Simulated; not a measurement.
# LiF (Fm-3m): V_Li, q = +1, part 2 of 2

Wanted: the geometry of V_Li at charge +1 in LiF (Fm-3m), and the states that it brings. We take a cell of 96 host atoms with 1 Li taken out.

Plane-wave PAW DFT, PBEsol; relaxation and single points of a defect supercell at fixed charge in a uniform background.

So far: The structure; Relaxing the atoms, PBEsol.

**3. Single point on the relaxed structure**

Level of this step: plane-wave PAW DFT, PBEsol; single point of a charged defect supercell on the structure relaxed with PBEsol; PAW set soft_1.

The relaxed structure is kept and the sampling changed to a 2×2×2 shifted mesh. This run also reports how far each state near the gap is spread.

The sampling is now a 2×2×2 shifted mesh.

Input file qp1.point/input.yaml:

```yaml
crystal:
  checkpoint: "../qp1.relax_smeared.run"
  host: checkpoint
total_charge: 1
basis:
  ecutwfc: 420
  xc_grid: 2
hamiltonian:
  xc: pbesol
  pseudopotentials: { kind: paw, paw: { folder: soft_1 }, xc_functional: pbe }
kpoints:
  mp_grid: { grid: [2, 2, 2], shift: [0.5, 0.5, 0.5] }
scf:
  occupations: { method: fermi_dirac, width: 0.01 }
  max_iter: 100
output:
  forces: true
  eigenvalues: true
  charged_corrections:
    epsilon: 2.09
    static_epsilon: 9.46
    defect_position: [0.666667, 0.5, 0.5]
  eigenstates: { localisation: true }
  populations: true
  band_densities: [{ bands: [v1, v1] }, { bands: [c1, c1] }]
  write_density: true
  write_potential: true
  volumetric_format: npy
checkpoint:
  read: "../qp1.relax_smeared.run"
  write: "../qp1.point.run"
  compress: false
  write_wavefunctions: false
  write_every: 100000
```

Launch:

```console
$ dft run input.yaml --threads 4 --pin off --max-ram 7536MiB --backend cpu --events-out ev --progress --plain --runs-dir out
```

Numbers of over 12 decimals in the logs are rounded to 6 here.

Log:

```text
[...]
crystal.checkpoint: the structure is that of <dir>, a `relax` run, at its step 4: its result, under pbesol at a charge of 1 e; 95 atoms read, 0 with a starting moment; crystal.structure_sha256 for this input is
[...]
Crystal: 95 atoms, lattice volume = 771.801 Å³
Basis set: ecut = 420 eV, 15053 PW (Γ), exchange–correlation on 120×160×160 points (8 copies of the dense FFT grid, shifted against one another)
Bands: 333, of which v1, the nominal top of the filled ones, is band 238 counted from 1 (237 counted from 0)
Symmetry: 1 space group operations
[...]
k-points: 4 of 8 (time reversal used)
[...]
Stability of the state it starts from, as read at its close in the unpolarized treatment: not read negative (Ritz values of 1 − χ₀K, real part plus size of imaginary part, from 1.1 to 1.2, by its mixing steps under no symmetry)
[...]
iter 1 solved again at ethr=1.22e-5 eV; its pass at ethr=3.10e-3 eV (dr2=5.82e-2 eV) is discarded
[...]
SCF iter  10: F=-48105.981300 eV  HF=-48105.981300 eV  |F-HF|=5.05e-8  |Δ(HF+E_count)|=   2.36e-8  Δρ=2.29e-6  dr2=6.29e-8  ethr=2.10e-11  ⟨swp⟩=24.8  Hψ=10061  notcnv=0
SCF 1 converged in 10 iterations: F = -48105.981300 eV  dr2 = 6.29e-8
[...]
SCF converged after 10 iterations
Free energy (F): -48105.981300 eV
[...]
Internal energy: -48105.956779 eV  (E = F + TS)
E sigma→0 (E₀):  -48105.969040 eV
Entropy (-TS):   -0.024521 eV (-0.258 meV/atom)
Fermi energy:    0.808489 eV
[...]
--- Forces (eV/Å), atoms counted from 1 ---
  atom   1  Li    -0.00702339    -0.00626942    -0.00804757
  atom   2  F     -0.00148027    -0.00397807    -0.00354485
  [... 16 atoms left out ...]
  atom  19  Li    -0.00069945     0.00277960     0.00177713
  [... 26 atoms left out ...]
  atom  46  F     -0.00170754    -0.01039182    -0.00032923
  [... 5 atoms left out ...]
  atom  52  F      0.00017378    -0.00201330    -0.00669522
  [... 1 atom left out ...]
  atom  54  F     -0.01872734    -0.00172273    -0.00103521
  [... 6 atoms left out ...]
  atom  61  Li    -0.00126195    -0.00057828    -0.00419102
  [... 14 atoms left out ...]
  atom  76  F      0.01592005     0.00195538     0.00376353
  [... 1 atom left out ...]
  atom  78  F      0.00259577    -0.00254705     0.01193804
  atom  79  Li    -0.00148581     0.00825014    -0.00791225
  [... 4 atoms left out ...]
  atom  84  F      0.00041660     0.01068490    -0.00198237
  [... 5 atoms left out ...]
  atom  90  Li    -0.00004572    -0.00985585     0.00736247
  [... 5 atoms left out ...]
  max |Σ_I F_I| component: 3.74e-5 eV/Å
--- Charged-cell corrections in eV (Makov–Payne, q = +1.000 e, ε = 2.090 of the electrons, 9.460 with the ions) ---
[...]
E_corr1          = +1.069962  (monopole, q²α_M/2εL)
  F Makov-Payne    = n/a  (the rows are of the electrons' constant alone; dft place-levels tells what screens the charge)
[...]
--- Band table (eV) ---
[...]
[... further k-points left out ...]
--- Löwdin populations: 95 sites ---
  site symbol       q [e]
     0     Li      2.2191
     1      F      7.7027
  [... 16 atoms left out ...]
    18     Li      2.2160
  [... 26 atoms left out ...]
    45      F      7.6516
  [... 5 atoms left out ...]
    51      F      7.6523
  [... 1 atom left out ...]
    53      F      7.6557
  [... 6 atoms left out ...]
    60     Li      2.2160
  [... 14 atoms left out ...]
    75      F      7.6557
  [... 1 atom left out ...]
    77      F      7.6518
    78     Li      2.2160
  [... 4 atoms left out ...]
    83      F      7.6528
  [... 5 atoms left out ...]
    89     Li      2.2160
  [... 5 atoms left out ...]
  spilling = 0.005623 (of n_electrons = 476.000000)
--- Band densities, each state counted as filled ---
  window                                       electrons  max residual (eV)  cut levels
  bands: [v1, v1]                               2.000000             1.7e-9           0
  bands: [c1, c1]                               2.000000             8.8e-9           0
```

It took 1.7 min on 4 threads of Arm Neoverse V2, shared host; peak memory 4.6 GiB.

Under PBEsol at a 2×2×2 shifted mesh the largest force component on this structure is 0.02 eV/Å.

States next to the filling edge at the first k-point, on the run's own zero (eigenstates.tsv). The participation number counts the atoms that a state is spread over, of 95; bands count from 0.

```tsv
spin	band	energy (eV)	occupation	participation	largest share on	share
both	233	0.718	2.00	37.9	F54	0.06
both	234	0.742	2.00	40.5	F26	0.04
both	235	0.769	1.96	27.5	F54	0.10
both	236	0.799	1.43	29.5	F84	0.07
both	237	0.804	1.23	37.1	F76	0.07
both	238	0.825	0.33	42.0	F46	0.05
both	239	10.139	0.00	94.8	Li1	0.01
both	240	11.083	0.00	94.6	Li43	0.01
both	241	11.318	0.00	81.2	F54	0.02
both	242	11.327	0.00	78.9	Li17	0.02
both	243	11.466	0.00	81.0	F95	0.02
```

Valence electrons by atom (Löwdin), nearest atoms first, with the excess over far atoms of the same element, which can also hold differences between inequivalent host sites (the log counts sites from 0):

```tsv
atom	distance from the centre (Å)	electrons	excess
F52	2.10	7.652	-0.046
F46	2.11	7.652	-0.047
F84	2.11	7.653	-0.045
F78	2.11	7.652	-0.046
F76	2.12	7.656	-0.043
F54	2.12	7.656	-0.043
Li90	2.75	2.216	-0.003
Li79	2.76	2.216	-0.003
```

Electrostatic potential energy in the bc plane at fractional x = 0.667, through the centre, with atoms of Li within 0.45 Å of it. With pseudopotentials it is smooth inside the atoms' cores, unlike the true potential.

Ten even steps from '0' (-29 eV) to '9' (10 eV), each cell a mean:
```
12689974126899741268997412689974
76789998767899987678999876789998
99999999999999999999999999999999
89999988999998889999988889999888
58999865689998656899985458999854
03799851037998400489985003799850
12689974015899730168997312689974
76789998657899986578999876789998
99999999989999999999999999999999
89999888899999999999988899999888
58999864579999999999975468999854
03799851027999999999984004899840
12689984115899999999997312789974
76789998767899999999999876889998
99999999999999999999999999999999
99999888999998889999988889999888
58999854589998534799974358999853
03799840038998500379984004899840
12689973126899841268997413789974
76789998767899987788999877899998
99999999999999999999999999999999
89999888899998888999988889999888
58999854589998545899985358999854
03799840038998400389984003799840
```
Columns run along b (11.3 Å; values clipped at the 3rd and 97th percentile), rows up along c (11.3 Å). Atoms in or near the plane, at fractional coordinates: Li at (0.00, 0.00), Li at (0.00, 0.25), Li at (0.00, 0.50), Li at (0.00, 0.75), Li at (0.25, 0.00), Li at (0.25, 0.25), Li at (0.26, 0.50), Li at (0.26, 0.74), Li at (0.50, 0.00), Li at (0.50, 0.26), Li at (0.50, 0.74), Li at (0.75, 0.00), Li at (0.74, 0.26), Li at (0.74, 0.50) and more.

Valence density in the bc plane at fractional x = 0.667, through the centre, with atoms of Li within 0.45 Å of it. It is the smooth field of the valence electrons, not physical close to the nuclei.

Ten steps, logarithmic in the rise over the least value, from '0' (0.0 e/Å³) to '9' (6.4 e/Å³), each cell a mean:
```
97311126973111268721111687211126
23112211231122112311221123112211
11111221111112211111122111111221
11221111112211111122111111221111
42121124411211353112113642121136
96211148962111599611114996111159
97311126984111279721111687311126
33112211342111113411221133112211
11111221111111111111122111111221
11221111111110000111111111221111
42121135521110000011114641121136
96211148972110000000115996111159
97311116883110000000112787211126
23112211231111100000111122112211
11111211111111110011111111111221
11221111112211111111111111221111
52121146511211466211115752121146
96211159962111599711115996111159
97311126973111168721112686211126
22112211221122111211221111112211
11111221111112211111122111111221
11221111112211111122111111221111
42121136511211365212113652121136
96211159961111599611114996111159
```
Columns run along b (11.3 Å), rows up along c (11.3 Å). Atoms in or near the plane, at fractional coordinates: Li at (0.00, 0.00), Li at (0.00, 0.25), Li at (0.00, 0.50), Li at (0.00, 0.75), Li at (0.25, 0.00), Li at (0.25, 0.25), Li at (0.26, 0.50), Li at (0.26, 0.74), Li at (0.50, 0.00), Li at (0.50, 0.26), Li at (0.50, 0.74), Li at (0.75, 0.00), Li at (0.74, 0.26), Li at (0.74, 0.50) and more.

From the caveats of place-levels on the PBEsol run of this state at a 2×2×2 shifted mesh, each cut to its opening words:

- charge +1: it parts from the run at its places by a charge that spreads by about 3.1 Å along one vector (1.2 Å or more is wide), by its potential at epsilon 2.09, taken [...]

**4. Results**

```json
{
  "charge": "+1",
  "total moment": "none, the run has no spin polarisation",
  "energy over the lowest state of this charge, uncorrected": "0.03 eV",
  "energy gained in the first finished relaxation of this state as set up": "0.73 eV, from the randomly displaced start",
  "largest displacement from the ideal sites": "0.11 Å",
  "atoms nearest to the centre": "F 2.10, F 2.11, F 2.11, F 2.11, F 2.12, F 2.12 Å",
  "states at the filling edge": "filled in part"
}
```

**Reading.** At charge +1 the cell relaxes by 0.73 eV from its start (a figure that depends in part on that start) in its first finished relaxation; after the last one (PBEsol) atoms stand up to 0.11 Å from the ideal sites. place-levels (PBEsol) holds charge +1 at 2 μB (lowest) and 0 μB (0.02 eV over the lowest), and puts (+1/0) at 0.00 eV (with band filling) above the valence top, with a gap of 9.06 eV. Another run of this charge, with another spin or start, lies 0.03 eV lower under PBEsol at a 2×2×2 shifted mesh, a margin that sampling or further relaxation can turn. The energy fell by 0.733 eV from the randomly displaced start; against the sites as typed, F54 ends farthest off, by 0.11 Å, once the mean shift is taken out. Under PBEsol at a 2×2×2 shifted mesh, some levels at the filling edge are filled in part, under a smearing of 0.01 eV. Fixed occupations did not converge here, and a width of 0.01 eV did. Keep in mind: the images are only 8.5 Å apart; PBEsol makes the gap too small and tends to spread out bound carriers.

[Logs are printed without paths, hosts, clocks, repeated set-up lines and the standing remarks that a program may print on its own settings, such as how far it seeks lower states.]

[Hosts, paths, dates, database ids (printed as entryN), source tags and the programs' standing remarks are cut or masked in the printed files.]

[A defect's name tells the site on which it was built; relaxed atoms can leave that site.]

[For some hosts the program warned that the k-mesh of the response run may be too coarse for force constants and the static dielectric constant; such warnings are not shown here.]
